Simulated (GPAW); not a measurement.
Two runs on BaO (Fm-3m).

The database entry behind the starting cell differs from later determinations by our own check (about 0.7 % short), so it need not match the best structure at ambient conditions.

```xyz
2
Lattice="0.0000 2.7500 2.7500 2.7500 0.0000 2.7500 2.7500 2.7500 0.0000" Properties=species:S:1:pos:R:3 pbc="T T T"
Ba    0.0000    0.0000    0.0000
O     2.7500    2.7500    2.7500
```

The cell and positions come from the Crystallography Open Database and are kept as given unless a step says otherwise. Spin-orbit coupling is left out unless a run names it.

The first (GPAW, G0W0 on PBE, PAW, 6×6×6 mesh, 218 bands, screening to 175 eV, Godby-Needs plasmon pole) moved the gap on the mesh from 1.92 eV to 3.07 eV.

Question: What gap does the second give (GPAW, G0W0 with rALDA vertex on PBE, PAW, 6×6×6 mesh, 101 bands, screening to 105 eV, Godby-Needs plasmon pole)?

3.18 eV, that is +0.12 eV from the first. 

These stock PAW sets were not made for GW.

In the G0W0 with rALDA vertex run levels were corrected at 2 k points alone, so a gap called «on the mesh» is the least over those, and an edge elsewhere would be missed.

Measured cost of this study's runs, whether or not they are used above (GPAW, PBE, BaO, 2 atoms, k-mesh 6×6×6, cutoff 600 eV), all on 4 MPI ranks of Intel Xeon Platinum 8259CL at 2.50GHz (Skylake/Cascade Lake), shared host:

| run | bands | screening cutoff | frequencies | wall time |
| --- | --- | --- | --- | --- |
| states at fixed density | 228 | – | – | 18 s |
| GW | 218 | 175 eV | plasmon pole | 39 min |
| GW | 101 | 105 eV | plasmon pole | 8.1 min |

Each time is that of one step. Some steps read the files of earlier runs, which need not all be listed here.

[Paths, hosts, dates, memory and timing lines, banners, echoed tables and standing remarks are left out of the program output.]

[Logs are printed without paths, hosts, clocks, repeated set-up lines and the standing remarks that a program may print on its own settings, such as how far it seeks lower states.]

[Runs of the session that timed out or met a known fault of the program may be left out.]

[Hosts, paths, dates, database ids (printed as entryN), source tags and the programs' standing remarks are cut or masked in the printed files.]
